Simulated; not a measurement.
# Phonon transport in PbS (Galena, Fm-3m)

How well does the lattice of PbS (Galena) conduct heat?

Measurements to reproduce:
- thermal conductivity 2.9 W/m/K near room temperature (given in “Combining the AFLOW GIBBS and Elastic Libraries to efficiently and robustly screen thermo-mechanical properties of solids”, 2017, arXiv:1611.05714)
- thermal conductivity 2.9 W/m/K near room temperature (given in “Predicting the lattice thermal conductivity of solids by solving the Boltzmann transport equation: AFLOW - AAPL an automated, accurate and efficient framework”, 2017, arXiv:1611.05481)

Method: DFT LDA, scalar-relativistic, plane waves, PAW; PAW set soft_1.

The database entry behind the starting cell differs from later determinations by our own check (about 0.1 % short), so it need not match the best structure at ambient conditions.

### 1. The starting structure

Symmetry: Fm-3m, No. 225, cubic system. Conventional cell: a = 5.931 Å, b = 5.931 Å, c = 5.931 Å, α = 90.00°, β = 90.00°, γ = 90.00°. Nearest to Pb lie 6 S at 2.97 Å. Nearest to S lie 6 Pb at 2.97 Å. Farther neighbours and most contacts between anions are not listed.

### 2. Probe on a coarse mesh

Before spending time, one coarse run tells the gap and the pressure of the starting cell.

input.yaml

```yaml
crystal:
  lattice:
    - [0.0, 2.96575, 2.96575]
    - [2.96575, 0.0, 2.96575]
    - [2.96575, 2.96575, 0.0]
  atoms:
    - { symbol: Pb, position: [0.0, 0.0, 0.0] }
    - { symbol: S, position: [0.5, 0.5, 0.5] }
kpoints:
  mp_grid: { grid: [6, 6, 6] }
hamiltonian:
  xc: lda
  pseudopotentials: { kind: paw, paw: { folder: soft_1 }, xc_functional: pbe }
scf:
  occupations: { method: gaussian, width: 0.1 }
  lower_state_search: "off"
output:
  forces: true
  stress: true
  eigenvalues: true
```

The run is started by

```
dft run input.yaml --threads 18 --pin off --max-ram 92160MiB --backend cuda --events-out ev --progress --plain --runs-dir out
```

Numbers of over 12 decimals in the logs are rounded to 6 here.

Output:

```text
Engine: dft, aarch64-unknown-linux-gnu
Pseudopotentials: kind: paw
Pseudopotential: Pb, paw, valence charge 14, recommended cutoff 420 eV (normal), soft_1/Pb.paw
Pseudopotential: S, paw, valence charge 6, recommended cutoff 420 eV (normal), soft_1/S.paw
Functional definition: SPW92
  exchange = slater_x
  correlation = pw_c
device memory: the entry about to start is reckoned to put 0.7 GiB on a device that reports 182.5 GiB free
GPU FFT provider: cuFFT
GPU libraries: cuBLAS 13.8.1, cuFFT 12.4.0, cuSOLVER 12.3.2
GPU matrix products: emulated (plane waves: as basis.precision tells), large ones in fixed point in workspaces of 1.00 GiB
Crystal: 2 atoms, lattice volume = 52.172 Å³
Basis set: ecut = 420 eV, 965 PW (Γ)
Bands: 14, of which v1, the nominal top of the filled ones, is band 10 counted from 1 (9 counted from 0)
Symmetry: 48 space group operations
Space group: Fm-3m (ITA 225), of the structure as read, at distance tolerance 3.7e-5 Å
k-points: 16 of 216
Non-local potential: Pb, projectors of the file, l = 0: 2, l = 1: 2, l = 2: 2, l = 3: 1
Non-local potential: S, projectors of the file, l = 0: 2, l = 1: 2, l = 2: 1
PAW form: soft (Blöchl's): semilocal exchange-correlation on the pseudo side does not see the compensation charge
PAW frozen core: Pb, regenerated for the run's functional, and the local potential with it (the file was generated under x = pbe(κ = 0.804, μ = 0.219515), c = pbe(β = 0.066725))
PAW frozen core: S, regenerated for the run's functional, and the local potential with it (the file was generated under x = pbe(κ = 0.804, μ = 0.219515), c = pbe(β = 0.066725))
PAW one-centre angular grid: Pb, 590 points (default); XC on 64 Gauss nodes
PAW one-centre angular grid: S, 110 points (default); XC on 64 Gauss nodes
Initial density: superposition of atomic densities (chi_scale 0.1, normalization cell, long waves kept (reshape's long-wave potential 0.00 eV rms))
Initial wavefunctions: pseudopotential atomic-orbital guess
GPU buffer pool allocated for 27000 grid points (all kernels)
GPU transforms: local potential and band sums: pruned to the plane-wave sphere, on 30×30×30
Functional: x = slater, c = lda
SCF iter   1: F=—  HF=-12474.975974 eV  |F-HF|=—  |Δ(HF+E_count)|=         —  Δρ=2.78e-2  dr2=8.94e-1  ethr=3.10e-3  ⟨swp⟩=6.7  Hψ=1475  notcnv=0
preconditioner: auto → none  [insulator: Δε(μ)=0.628 eV  Ē_g=15.201 eV  σ=0.100 eV  W_gap=1.00  n_scr=14 (ndim 8)  ℏωp=23.0 eV  f_vac=0.000  D(μ)=0.00/eV (n_scr^D=0)  ε∞_Penn≈3.3]
SCF iter   2: F=—  HF=-12474.761997 eV  |F-HF|=—  |Δ(HF+E_count)|=   2.14e-1  Δρ=1.14e-2  dr2=1.30e-1  ethr=3.10e-3  ⟨swp⟩=2.1  Hψ=413  notcnv=0
SCF iter   3: F=—  HF=-12474.727034 eV  |F-HF|=—  |Δ(HF+E_count)|=   3.50e-2  Δρ=1.58e-3  dr2=1.04e-3  ethr=6.52e-4  ⟨swp⟩=2.2  Hψ=324  notcnv=0
SCF iter   4: F=—  HF=-12474.726993 eV  |F-HF|=—  |Δ(HF+E_count)|=   4.09e-5  Δρ=3.74e-4  dr2=3.76e-5  ethr=5.18e-6  ⟨swp⟩=2.0  Hψ=490  notcnv=0
SCF iter   5: F=—  HF=-12474.726985 eV  |F-HF|=—  |Δ(HF+E_count)|=   8.65e-6  Δρ=9.51e-5  dr2=1.72e-6  ethr=1.88e-7  ⟨swp⟩=2.1  Hψ=376  notcnv=0
SCF iter   6: F=—  HF=-12474.726985 eV  |F-HF|=—  |Δ(HF+E_count)|=   1.77e-7  Δρ=1.44e-5  dr2=1.69e-7  ethr=5.00e-10  ⟨swp⟩=8.0  Hψ=1280  notcnv=0
SCF iter   7: F=-12474.726985 eV  HF=-12474.726985 eV  |F-HF|=1.38e-9  |Δ(HF+E_count)|=   6.56e-8  Δρ=1.82e-6  dr2=1.76e-9  ethr=5.00e-10  ⟨swp⟩=4.9  Hψ=791  notcnv=0
SCF 1 converged in 7 iterations: F = -12474.726985 eV  dr2 = 1.76e-9
  greatest PAW one-centre occupation: 0.982 electrons in one spin orbital (limit 2), on the Pb atom at site 0 (counted from 0), in its partial waves of l = 2
SCF converged after 7 iterations
Free energy (F): -12474.726985 eV
Harris-Foulkes:  -12474.726985 eV  (|F-HF|=1.38e-9)
Internal energy: -12474.726486 eV  (E = F + TS)
E sigma→0 (E₀):  -12474.726735 eV
Entropy (-TS):   -0.000499 eV (-0.249 meV/atom)
Fermi energy:    8.342203 eV
--- Per-component energies (eV) ---
  E_band       = -58.359560
  E_kinetic    = 397.268521
  E_local      = -1193.130176  (includes V_loc(G=0)·N_el)
  E_nonlocal   = 344.807669
  E_hartree    = 446.337251
  E_xc         = -293.092462
  E_vxc        = -222.284246  (∫ρ·V_xc dr)
  E_paw        = -10663.636454  (= ΣΔE_a)
  E_vpaw       = -277.696884  (= ΣTr[D̂ρ^β])
  E_aug_tail   = -0.000006  (compensation charges beyond the density's cutoff)
  E_ewald      = -1513.356403
  E_core_change = 0.075574  (= ΣΔE_core)
  E_smearing   = -0.000499  (= −TS)
  E_closure    = 0.000000  (closes the sum)
  Σ components = -12474.726985   (vs F -12474.726985, Δ=0.00e0)
--- Forces (eV/Å), atoms counted from 1 ---
  atom   1  Pb    -0.00000000     0.00000000     0.00000000
  atom   2  S     -0.00000000    -0.00000000     0.00000000
  max |Σ_I F_I| component: 5.95e-25 eV/Å
--- Stress (GPa, compression-positive) ---
       -2.633396      -0.000000      -0.000000
       -0.000000      -2.633396       0.000000
       -0.000000      -0.000000      -2.633396
  P = ⅓ Tr σ = -2.6334 GPa (-26.334 kbar)
--- Band table (eV; the first three rows and the last of 16) ---
  k-point 0: bands = [... 6 lower, 2.1076, 6.0962, 6.0962, 6.0962, 13.3198, 13.3198, 13.3198, 14.8823]
  k-point 1: bands = [... 6 lower, 1.3699, 6.1718, 6.1718, 6.6210, 11.5280, 12.1412, 12.1412, 14.7867]
  k-point 2: bands = [... 6 lower, 0.0211, 6.3689, 6.3689, 7.4733, 9.5959, 10.6841, 10.6841, 15.4653]
  k-point 15: bands = [... 6 lower, 0.3235, 3.3767, 4.2534, 6.4387, 11.2930, 12.3997, 13.2455, 14.9964]
```

Run time: 1.5 s. Hardware: 1 × NVIDIA GB200 with 18 threads of Arm Neoverse V2, shared host; peak memory 1.1 GiB; 2 s of CPU time.

In the SCF lines HF is the Harris–Foulkes energy and dr2 the Hartree energy of the density residual, in eV; the loop may stop once dr2 is under the threshold and the program's other checks hold. Hψ counts applications of the Hamiltonian.

Numbers from this step:

```
pressure          : -2.633 GPa
volume per atom   : 26.09 Å³/atom
gap on the k-mesh : 0.2394 eV
```

The start is under -2.6 GPa at this level and looks like an insulator or semiconductor on this mesh.

### 3. Relaxation

Phonons are second derivatives about a minimum, so cell and atoms are relaxed first, inside the symmetry of the start.

input.yaml, the sections that differ from step 2:

```yaml
kpoints:
  mp_grid: { grid: [10, 10, 10] }
scf:
  occupations: { method: gaussian, width: 0.01 }
  lower_state_search: "off"
relax:
  adjacent_minimum: "off"
  f_tol: 0.005
  max_steps: 80
  cell: { stress_tol: 0.05 }
# crystal, hamiltonian, output: as in step 2
```

Output:

```text
[...]
Crystal: 2 atoms, lattice volume = 52.172 Å³
Basis set: ecut = 420 eV, 965 PW (Γ)
Bands: 14, of which v1, the nominal top of the filled ones, is band 10 counted from 1 (9 counted from 0)
Symmetry: 48 space group operations
[...]
k-points: 47 of 1000
[...]
SCF iter   1: F=—  HF=-12474.974780 eV  |F-HF|=—  |Δ(HF+E_count)|=         —  Δρ=2.79e-2  dr2=8.98e-1  ethr=3.10e-3  ⟨swp⟩=7.1  Hψ=4415  notcnv=0
[...]
SCF iter   2: F=—  HF=-12474.759159 eV  |F-HF|=—  |Δ(HF+E_count)|=   2.16e-1  Δρ=1.14e-2  dr2=1.31e-1  ethr=3.10e-3  ⟨swp⟩=2.2  Hψ=1223  notcnv=0
[...]
SCF iter   7: F=-12474.724226 eV  HF=-12474.724226 eV  |F-HF|=6.18e-11  |Δ(HF+E_count)|=   3.63e-8  Δρ=7.81e-7  dr2=1.42e-10  ethr=5.00e-10  ⟨swp⟩=5.4  Hψ=2822  notcnv=0
SCF 1 converged in 7 iterations: F = -12474.724226 eV  dr2 = 1.42e-10
[...]
relax step   1: F+E_penalty+E_count = -12474.72422609 eV  Δ(F+E_penalty+E_count) = +0.000e0 eV  max|allowed force component| = 4.631e-26 eV/Å  Δτ_max = 0.0000 Å  P = -2.577 GPa  Ω = 52.172 Å³  (7 SCF iters, dr2 threshold 1.00e-7 eV, accepted)
[...]
Crystal: 2 atoms, lattice volume = 48.569 Å³
Basis set: ecut = 420 eV, 941 PW (Γ)
[...]
iter 1 solved again at ethr=9.21e-6 eV; its pass at ethr=3.10e-3 eV (dr2=1.84e-3 eV) is discarded
[...]
SCF iter   2: F=—  HF=-12474.735626 eV  |F-HF|=—  |Δ(HF+E_count)|=   3.00e-4  Δρ=7.57e-4  dr2=2.88e-4  ethr=8.11e-6  ⟨swp⟩=1.8  Hψ=746  notcnv=0
[...]
SCF iter   6: F=-12474.735586 eV  HF=-12474.735586 eV  |F-HF|=3.64e-11  |Δ(HF+E_count)|=   1.10e-9  Δρ=2.78e-7  dr2=4.48e-11  ethr=4.68e-11  ⟨swp⟩=2.0  Hψ=2220  notcnv=0
SCF 2 converged in 6 iterations: F = -12474.735586 eV  dr2 = 4.48e-11
relax step   2: F+E_penalty+E_count = -12474.73558648 eV  Δ(F+E_penalty+E_count) = -1.136e-2 eV  max|allowed force component| = 1.643e-25 eV/Å  Δτ_max = 0.0000 Å  P = +1.837 GPa  Ω = 48.569 Å³  energy of the carried Pulay correction = +7.280e-4 eV  (6 SCF iters, dr2 threshold 2.00e-7 eV, accepted)
[...]
Crystal: 2 atoms, lattice volume = 50.006 Å³
[...]
SCF iter   6: F=-12474.743166 eV  HF=-12474.743166 eV  |F-HF|=1.09e-11  |Δ(HF+E_count)|=  2.38e-10  Δρ=3.22e-7  dr2=2.89e-11  ethr=6.25e-12  ⟨swp⟩=2.0  Hψ=2006  notcnv=0
SCF 3 converged in 6 iterations: F = -12474.743166 eV  dr2 = 2.89e-11
relax step   3: F+E_penalty+E_count = -12474.74316591 eV  Δ(F+E_penalty+E_count) = -7.579e-3 eV  max|allowed force component| = 2.585e-25 eV/Å  Δτ_max = 0.0000 Å  P = -0.065 GPa  Ω = 50.006 Å³  energy of the carried Pulay correction = +4.315e-4 eV  (6 SCF iters, dr2 threshold 2.00e-7 eV, accepted)
[...]
relax step   4: F+E_penalty+E_count = -12474.74318646 eV  Δ(F+E_penalty+E_count) = -2.055e-5 eV  max|allowed force component| = 1.896e-25 eV/Å  Δτ_max = 0.0000 Å  P = +0.001 GPa  Ω = 49.955 Å³  energy of the carried Pulay correction = +4.418e-4 eV  (6 SCF iters, dr2 threshold 1.07e-8 eV, accepted)
[...]
SCF iter   1: F=—  HF=-12474.742723 eV  |F-HF|=—  |Δ(HF+E_count)|=         —  Δρ=6.66e-5  dr2=3.43e-7  ethr=2.51e-7  ⟨swp⟩=4.0  Hψ=6716  notcnv=0
[...]
SCF iter   2: F=—  HF=-12474.742767 eV  |F-HF|=—  |Δ(HF+E_count)|=   4.31e-5  Δρ=3.17e-5  dr2=6.55e-8  ethr=1.71e-9  ⟨swp⟩=2.1  Hψ=1087  notcnv=0
[...]
SCF iter   6: F=-12474.742767 eV  HF=-12474.742767 eV  |F-HF|=1.82e-12  |Δ(HF+E_count)|=  1.82e-12  Δρ=9.39e-9  dr2=5.73e-14  ethr=1.00e-12  ⟨swp⟩=4.9  Hψ=2716  notcnv=0
SCF 5 converged in 6 iterations: F = -12474.742767 eV  dr2 = 5.73e-14
relax step   5: F+E_penalty+E_count = -12474.74276666 eV  Δ(F+E_penalty+E_count) = +4.198e-4 eV  max|allowed force component| = 1.998e-28 eV/Å  Δτ_max = 0.0000 Å  P = -0.003 GPa  Ω = 49.955 Å³  stress off target by 3.25e-3 GPa  SCF on the basis re-selected at this cell (its energy is not comparable with the rows above)  (6 SCF iters)
basis re-selected at this cell: Δ(F+E_penalty+E_count) = +4.198e-4 eV, ΔP = -0.004 GPa vs the last step (what re-selecting the basis moved, of the pressure what is left beyond the Pulay correction that the steps carried, after the strain that the cell walked since its last selection, with what the two solves' SCF thresholds leave and, on support functions, any second-order correction that the steps lacked; it is no m [...]
SCF converged after 6 iterations
Free energy (F): -12474.742767 eV
[...]
Internal energy: -12474.742767 eV  (E = F + TS)
E sigma→0 (E₀):  -12474.742767 eV
Fermi energy:    9.020118 eV
[...]
--- Stress (GPa, compression-positive) ---
       -0.003248      -0.000000      -0.000000
       -0.000000      -0.003248      -0.000000
       -0.000000      -0.000000      -0.003248
  P = ⅓ Tr σ = -0.0032 GPa (-0.032 kbar)
--- Band table (eV; the first three rows and the last of 47) ---
  k-point 0: bands = [... 6 lower, 2.8976, 6.5877, 6.5877, 6.5877, 14.1542, 14.1542, 14.1542, 15.4778]
  k-point 1: bands = [... 6 lower, 2.5500, 6.6178, 6.6178, 6.8512, 13.1976, 13.5552, 13.5552, 15.4597]
  k-point 2: bands = [... 6 lower, 1.7491, 6.7057, 6.7057, 7.4063, 11.7931, 12.5181, 12.5181, 15.4660]
  k-point 46: bands = [... 6 lower, 0.7649, 3.8822, 4.4495, 7.4867, 11.4212, 13.2152, 13.8316, 16.2788]
--- Relaxed structure (4 steps of the walk, 4 accepted, 1 SCFs on fresh bases) ---
  F+E_penalty+E_count = -12474.74276666 eV   max|allowed force component| = 1.998e-28 eV/Å   (the final SCF, on the basis selected at the relaxed cell)
  cell:  # Å, volume = 49.9553 Å³
    - [0, 2.923147, 2.923147]
    - [2.923147, 0, 2.923147]
    - [2.923147, 2.923147, 0]
  atoms:
    - { symbol: Pb, position: [0, 0, 0] }
    - { symbol: S, position: [0.5, 0.5, 0.5] }
```

It took 3.1 s on 1 × NVIDIA GB200 with 18 threads; peak memory 1.1 GiB; 7.2 s of CPU time.

Step by step:

| step | energy less that of the first step (eV) | largest force component (eV/Å) | pressure (GPa) | volume (Å³) |
| --- | --- | --- | --- | --- |
| 1 | 0.0000 | 0.0000 | -2.58 | 52.17 |
| 2 | -0.0114 | 0.0000 | 1.84 | 48.57 |
| 3 | -0.0189 | 0.0000 | -0.07 | 50.01 |
| 4 | -0.0190 | 0.0000 | 0.00 | 49.96 |
| 5* | -0.0185 | 0.0000 | 0.00 | 49.96 |

Relaxation steps marked * repeat the geometry before them on a plane-wave basis chosen anew for their cell, so energy and pressure can jump there.

Forces are held to the 48 operations that the run works with; a distortion that breaks them can't arise in this run.

| conventional cell, symmetrised | before | after | change |
| --- | --- | --- | --- |
| a (Å) | 5.931 | 5.846 | -1.4 % |
| b (Å) | 5.931 | 5.846 | -1.4 % |
| c (Å) | 5.931 | 5.846 | -1.4 % |
| volume (Å³/atom) | 26.09 | 24.98 | -4.2 % |

Final coordinates:

```xyz
2
Lattice="0.0000 2.9231 2.9231 2.9231 0.0000 2.9231 2.9231 2.9231 0.0000" Properties=species:S:1:pos:R:3 pbc="T T T"
Pb    0.0000    0.0000    0.0000
S     2.9231    2.9231    2.9231
```

This step gave:

```
pressure          : -0.003248 GPa
volume per atom   : 24.98 Å³/atom
gap on the k-mesh : 0.07230 eV
```

The relaxation ends with a pressure of 0.00 GPa.

### 4. Relaxing to small residual forces and stress

The relaxation is repeated with tighter thresholds on force and stress, since phonons are sensitive to what is left; a change of mesh or smearing in the input moves the cell too.

input.yaml, the sections that differ from step 3:

```yaml
crystal:
  lattice:
    - [0.0, 2.9231465012, 2.9231465012]
    - [2.9231465012, 0.0, 2.9231465012]
    - [2.9231465012, 2.9231465012, 0.0]
  atoms:
    - { symbol: Pb, position: [0.0, 0.0, 0.0] }
    - { symbol: S, position: [0.5, 0.5, 0.5] }
kpoints:
  mp_grid: { grid: [12, 12, 12] }
relax:
  adjacent_minimum: "off"
  f_tol: 0.001
  max_steps: 60
  cell: { stress_tol: 0.01 }
# hamiltonian, scf, output: as in step 3
```

Output:

```text
[...]
GPU FFT provider: cuFFT
GPU libraries: cuBLAS 13.8.1, cuFFT 12.4.0, cuSOLVER 12.3.2
[...]
Crystal: 2 atoms, lattice volume = 49.955 Å³
Basis set: ecut = 420 eV, 941 PW (Γ)
Bands: 14, of which v1, the nominal top of the filled ones, is band 10 counted from 1 (9 counted from 0)
Symmetry: 48 space group operations
[...]
k-points: 72 of 1728
[...]
k-point 71: bands = [... 6 lower, 0.7003, 4.1554, 4.1554, 7.8581, 10.9790, 13.5209, 13.5209, 17.0726]
--- Relaxed structure (1 steps of the walk, 1 accepted, 1 SCFs on fresh bases) ---
[...]
cell:  # Å, volume = 49.9553 Å³
    - [0.0, 2.9231465012, 2.9231465012]
    - [2.9231465012, 0.0, 2.9231465012]
    - [2.9231465012, 2.9231465012, 0.0]
  atoms:
    - { symbol: Pb, position: [0.0, 0.0, 0.0] }
    - { symbol: S, position: [0.500000, 0.500000, 0.500000] }
[key lines of the parts left out:]
SCF converged after 9 iterations
Free energy (F): -12474.742618 eV
Fermi energy:    9.020207 eV
P = ⅓ Tr σ = -0.0018 GPa (-0.018 kbar)
```

Wall time 2.1 s (1 × NVIDIA GB200 with 18 threads); peak memory 1.1 GiB.

Little changed from the start: no atom moved by 0.005 Å and no cell edge by 0.1 %.

This step gave:

| Quantity | Value |
| --- | --- |
| pressure | -0.001838 GPa |
| gap on the k-mesh | 0.07218 eV |

The residual pressure is -0.0018 GPa, small enough for phonons.

(Continued in part 2 of 3.)

[Logs are printed without paths, hosts, clocks, repeated set-up lines and the standing remarks that a program may print on its own settings, such as how far it seeks lower states.]

[Hosts, paths, dates, database ids (printed as entryN), source tags and the programs' standing remarks are cut or masked in the printed files.]

[A step with changed settings may run another functional than the one named; its input shows which.]
